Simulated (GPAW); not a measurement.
**Energy-loss spectra of CaO (Lime) at finite momentum**

Wanted: the plasmon energy of CaO (Lime) and how it moves with q.

Main program and level: GPAW 26.7.0; DFT, LDA, plane-wave PAW (GPAW data sets), scalar-relativistic, RPA, finite momentum transfer.

Report form: the programs' logs are mostly left out.

**1. Set-up**

Symmetry: Fm-3m, No. 225, cubic system. Conventional cell: a = 4.813 Å, b = 4.813 Å, c = 4.813 Å, α = 90.00°, β = 90.00°, γ = 90.00°. Nearest to Ca lie 6 O at 2.41 Å. Nearest to O lie 6 Ca at 2.41 Å. Farther neighbours and most contacts between anions are not listed.

**2. Ground state**

First the ground state: is it a metal or has it a gap?

This step: DFT, LDA, plane-wave PAW (GPAW data sets), scalar-relativistic, ground state (GPAW 26.7.0).

Contents of gs.py:

```python
from ase import Atoms
from ase.dft.bandgap import bandgap
from gpaw import GPAW, PW, FermiDirac

atoms = Atoms(['Ca', 'O'],
              cell=[[0.000000000000, 2.406500000000, 2.406500000000],
                    [2.406500000000, 0.000000000000, 2.406500000000],
                    [2.406500000000, 2.406500000000, 0.000000000000]],
              scaled_positions=[[0.000000000000, 0.000000000000, 0.000000000000],
                                [0.500000000000, 0.500000000000, 0.500000000000]],
              pbc=[True, True, True])
atoms.calc = GPAW(mode=PW(400), xc='LDA', kpts={'size': (8, 8, 8), 'gamma': True},
                  occupations=FermiDirac(0.05), maxiter=150, txt='gs.txt')
print('energy (eV)', atoms.get_potential_energy())
print('Fermi level (eV)', atoms.calc.get_fermi_level())
print('valence electrons', atoms.calc.get_number_of_electrons())
print('gap (eV)', bandgap(atoms.calc, output=None)[0])
print('direct gap (eV)', bandgap(atoms.calc, direct=True, output=None)[0])
atoms.calc.write('gs.gpw')
```

Command:

```
OMP_NUM_THREADS=1 python gs.py
```

The job ended after 3.3 s (1 thread of Arm Neoverse V2, shared host; peak memory 0.12 GiB).

Numbers from this step:

| Quantity | Value |
| --- | --- |
| energy | -12.61 eV |
| Fermi energy | 5.487 eV |
| gap on the k-mesh | 3.596 eV |
| direct gap on the mesh | 3.864 eV |
| electrons | 16 |

There is a gap, 3.60 eV on this mesh (points off the mesh can give less).

**3. Bands for the response**

At the fixed density, many empty bands are solved on the mesh of the response, since the spectrum sums over them.

This step: DFT, LDA, plane-wave PAW (GPAW data sets), scalar-relativistic, bands at fixed density (GPAW 26.7.0).

Contents of nscf.py:

```python
from ase.dft.bandgap import bandgap
from gpaw import GPAW, FermiDirac

calc = GPAW('gs.gpw').fixed_density(kpts={'size': (16, 16, 16), 'gamma': True}, nbands=30, convergence={'bands': 24},
                                    occupations=FermiDirac(0.001), txt='nscf.txt')
print('gap (eV)', bandgap(calc, output=None)[0])
print('direct gap (eV)', bandgap(calc, direct=True, output=None)[0])
print('top band over the Fermi level (eV)', min(calc.get_eigenvalues(kpt=k)[23] for k in range(len(calc.get_ibz_k_points()))) - calc.get_fermi_level())
calc.write('full.gpw', mode='all')
```

Command:

```
OMP_NUM_THREADS=1 python nscf.py
```

Elapsed: 24 s, on 1 thread; peak memory 0.18 GiB.

Read-outs, printed or worked out from the files:

- gap on the k-mesh: 3.582 eV
- direct gap on the mesh: 3.849 eV

**4. Loss at finite momentum**

The inverse dielectric function at finite momentum is what electrons and inelastic X-rays measure.

This step: DFT, LDA, plane-wave PAW (GPAW data sets), scalar-relativistic, RPA, finite momentum transfer (GPAW 26.7.0).

Contents of eels.py:

```python
import numpy as np
from gpaw.response.df import DielectricFunction

df = DielectricFunction('full.gpw', frequencies={'type': 'nonlinear', 'domega0': 0.03, 'omega2': 8},
                        ecut=30,
                        eta=0.1,
                        nbands=24,
                        txt='df.txt')
for i, q_c in enumerate([[0.0625000000, 0.0000000000, 0.0000000000], [0.1875000000, 0.0000000000, 0.0000000000], [0.3125000000, 0.0000000000, 0.0000000000], [0.5000000000, 0.0000000000, 0.0000000000], [0.7500000000, 0.0000000000, 0.0000000000], [1.0000000000, 0.0000000000, 0.0000000000]]):
    df.get_eels_spectrum(xc='RPA', q_c=np.array(q_c), filename=f'eels_{i}.csv')
```

Command:

```
OMP_NUM_THREADS=1 python eels.py
```

The job ended after 38 s (1 thread; peak memory 0.2 GiB).

Numbers from this step:

```
centre of weight of the strongest loss peak in the window : 12.16 eV
```

The loss function −Im 1/ε(q,E) has structure finer than the step of the table below, so its rows give means over 2 eV, whole bins alone (the curve runs from 0 to 26.6 eV). Peaks (eV: height): q = 0.14 Å⁻¹ 12.2: 2.10, 19.8: 0.825; q = 0.42 Å⁻¹ 12.1: 1.80, 17.0: 0.650, 19.2: 0.864, 24.5: 0.567; q = 0.71 Å⁻¹ 12.2: 1.53, 16.3: 0.593, 19.2: 0.815, 24.2: 0.603; q = 1.13 Å⁻¹ 12.3: 1.38, 16.2: 0.464, 19.4: 0.634, 24.0: 0.477; q = 1.70 Å⁻¹ 12.3: 0.523, 18.9: 0.418, 24.0: 0.524, 26.1: 0.383.

The momentum lies along (-0.58, 0.58, 0.58); shown as far as the bands summed reach, 27 eV. The loss function −Im 1/ε(q,E) by energy loss; means over each step:

```
energy loss (eV)  q = 0.14 Å⁻¹  q = 0.42 Å⁻¹  q = 0.71 Å⁻¹  q = 1.13 Å⁻¹  q = 1.70 Å⁻¹
               2       0.00161       0.00137       0.00115        8.9e-4        6.4e-4
               4        0.0263        0.0161       0.00633       0.00322       0.00304
               6         0.101        0.0843        0.0625        0.0352        0.0363
               8         0.142         0.134         0.132         0.132        0.0972
              10         0.222         0.224         0.225         0.205         0.149
              12          1.15          1.03         0.930         0.709         0.310
              14         0.358         0.322         0.304         0.260         0.213
              16         0.630         0.571         0.512         0.369         0.217
              18         0.586         0.531         0.472         0.358         0.273
              20         0.714         0.672         0.607         0.467         0.291
              22         0.348         0.371         0.334         0.248         0.221
              24         0.350         0.465         0.476         0.424         0.381
```

**5. Loss with ALDA**

ALDA on top of RPA lets exchange and correlation respond too.

This step: DFT, LDA, plane-wave PAW (GPAW data sets), scalar-relativistic, linear-response TDDFT with the ALDA kernel, finite momentum transfer (GPAW 26.7.0).

Contents of eels.py:

```python
import numpy as np
from gpaw.response.df import DielectricFunction

df = DielectricFunction('full.gpw', frequencies={'type': 'nonlinear', 'domega0': 0.03, 'omega2': 8},
                        ecut=30,
                        eta=0.1,
                        nbands=24,
                        txt='df.txt')
for i, q_c in enumerate([[0.2500000000, 0.0000000000, 0.0000000000], [0.5000000000, 0.0000000000, 0.0000000000]]):
    df.get_eels_spectrum(xc='ALDA', q_c=np.array(q_c), filename=f'eels_{i}.csv')
```

Command:

```
OMP_NUM_THREADS=1 python eels.py
```

Wall time 14 s (1 thread); peak memory 0.24 GiB.

Read-outs, printed or worked out from the files:

| Item | Value |
| --- | --- |
| centre of weight of the strongest loss peak in the window | 12.09 eV |

The loss function −Im 1/ε(q,E) has structure finer than the step of the table below, so its rows give means over 1 eV, whole bins alone (the curve runs from 0 to 26.6 eV). Peaks (eV: height): q = 0.57 Å⁻¹ 12.1: 1.71, 19.1: 0.826; q = 1.13 Å⁻¹ 12.2: 1.56, 19.3: 0.694, 25.1: 0.475.

The momentum lies along (-0.58, 0.58, 0.58); shown as far as the bands summed reach, 27 eV. Loss function −Im 1/ε(q,E) against energy loss; means over each step:

| energy loss (eV) | q = 0.57 Å⁻¹ | q = 1.13 Å⁻¹ |
| --- | --- | --- |
| 1 | 5.9e-4 | 4.8e-4 |
| 2 | 0.00128 | 0.00103 |
| 3 | 0.00228 | 0.00173 |
| 4 | 0.00547 | 0.00296 |
| 5 | 0.0420 | 0.0112 |
| 6 | 0.0793 | 0.0378 |
| 7 | 0.117 | 0.113 |
| 8 | 0.143 | 0.171 |
| 9 | 0.165 | 0.199 |
| 10 | 0.220 | 0.236 |
| 11 | 0.470 | 0.490 |
| 12 | 1.32 | 0.990 |
| 13 | 0.669 | 0.533 |
| 14 | 0.253 | 0.197 |
| 15 | 0.374 | 0.285 |
| 16 | 0.575 | 0.398 |
| 17 | 0.541 | 0.352 |
| 18 | 0.415 | 0.343 |
| 19 | 0.683 | 0.580 |
| 20 | 0.568 | 0.497 |
| 21 | 0.364 | 0.246 |
| 22 | 0.316 | 0.268 |
| 23 | 0.326 | 0.409 |
| 24 | 0.424 | 0.436 |
| 25 | 0.397 | 0.446 |
| 26 | 0.359 | 0.449 |

**6. Outcome**

| Item | Value |
| --- | --- |
| centre of weight of the strongest loss peak in the window (loss at finite momentum, q = 0.14 per Å) | 12.2 eV |
| centre of weight of the strongest loss peak in the window (loss with ALDA, q = 0.56 per Å) | 12.1 eV |

In words: At q = 0.14 Å⁻¹ the loss function has distinct maxima near 12.2 eV, 16.9 eV, 19.8 eV and 24.8 eV. Loss at finite momentum: the centre of weight of the main loss peak, taken over the points above half height, moves from 12.2 eV at q = 0.14 Å⁻¹ to 12.3 eV at 1.13 Å⁻¹. Heights and fine structure depend on the k-mesh and the broadening typed. The window ends at 27 eV, and stronger loss can lie above it. Excitons are missing, and the LDA gap sets the onset of loss too low as a rule.

[Machine, clock and banner lines and Python warnings are left out of the logs.]

[Logs are printed without paths, hosts, clocks, repeated set-up lines and the standing remarks that a program may print on its own settings, such as how far it seeks lower states.]

[Hosts, paths, dates, database ids (printed as entryN), source tags and the programs' standing remarks are cut or masked in the printed files.]
